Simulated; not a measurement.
# TaN (P-62m): mode 8 E' against volume, fitted and tested on a withheld row

System: TaN (P-62m), 3 N and 3 Ta in the cell. From the study “Phonons of TaN (P-62m) against volume”.

Method: DFT PBEsol, scalar-relativistic, plane waves, PAW; PAW set soft_1. Settings shared by all rows: cutoff 420 eV, 9×9×12 k-mesh. These are harmonic frequencies at zero temperature: anharmonic shifts, linewidths and thermal expansion are left out. Spin-orbit coupling is left out, which can matter for the heavy elements here. The PAW files were made for PBE; the program adapts parts of them to the functional of the run, but their partial waves stay those of PBE, an approximation that was not tested in this session. Only the zone centre was solved, so an instability at another wavevector cannot show here.

Each mode is tracked from rest by its pattern, and modes that stay within 0.3 cm⁻¹ of each other stand once; shape and atoms are relaxed in each cell where symmetry leaves them free; all runs use 9×9×12 k points and Methfessel-Paxton smearing of 0.2 eV.

The table, with one value held back:

| volume (Å³/atom) | mode 8 E' (cm⁻¹) |
| --- | --- |
| 10.085 | 270.98 |
| 10.31 | 262.41 |
| 10.534 | 254.16 |
| 10.758 | ? |
| 10.982 | 238.55 |
| 11.094 | 234.82 |
| 11.206 | 231.15 |
| 11.43 | 224.00 |
| 11.654 | 217.08 |
| 11.878 | 210.36 |

Q: Choose a law, fit it, and give the withheld mode 8 E' (volume = 10.758 Å³/atom).

**Law.** A mode obeys ln ω = const − γ ln V where its Grüneisen parameter γ is constant; over this range γ drifts, so a cubic in u = ln(V/11.094) is fitted. In symbols, ln ω = c0 + c1 u + c2 u² + c3 u³, with mode 8 E' in cm⁻¹.

**Fit.** Least squares on 9 rows gives c0 = 5.4588, c1 = -1.562, c2 = -0.68168 and c3 = -0.50292.

| volume (Å³/atom) | ln ω | computed | fit | computed − fit |
| --- | --- | --- | --- | --- |
| 10.085 | 5.6020 | 270.98 | 270.963 | 0.017 |
| 10.31 | 5.5699 | 262.41 | 262.386 | 0.024 |
| 10.534 | 5.5380 | 254.16 | 254.156 | 0.004 |
| 10.982 | 5.4746 | 238.55 | 238.550 | 0.000 |
| 11.094 | 5.4588 | 234.82 | 234.815 | 0.005 |
| 11.206 | 5.4431 | 231.15 | 231.144 | 0.006 |
| 11.43 | 5.4116 | 224.00 | 223.984 | 0.016 |
| 11.654 | 5.3803 | 217.08 | 217.058 | 0.022 |
| 11.878 | 5.3488 | 210.36 | 210.356 | 0.004 |

At u = 0 the slope gives γ = −c1 = 1.56, and γ changes by −2 c2 = 1.36 per unit of ln V.

**Prediction.** At volume = 10.758 Å³/atom, the fit gives ln ω = 5.5062, so the law predicts 246.216 cm⁻¹. The computed value is 246.22 cm⁻¹, within one unit of its last digit of the prediction. The row lies between fitted rows, so this is an interpolation.

Wall times in the study that this comes from, which may hold more runs than are used here (PBEsol, TaN, 6 atoms, k-mesh 9×9×12, cutoff 420 eV), all on 8 threads of Arm Neoverse N1, shared host:

| run | runs | wall time |
| --- | --- | --- |
| cell relaxation | 11 | 17 to 33 s each |
| DFPT phonons | 10 | 2 to 2.3 min each |

[Hosts, paths, dates, database ids (printed as entryN), source tags and the programs' standing remarks are cut or masked in the printed files.]
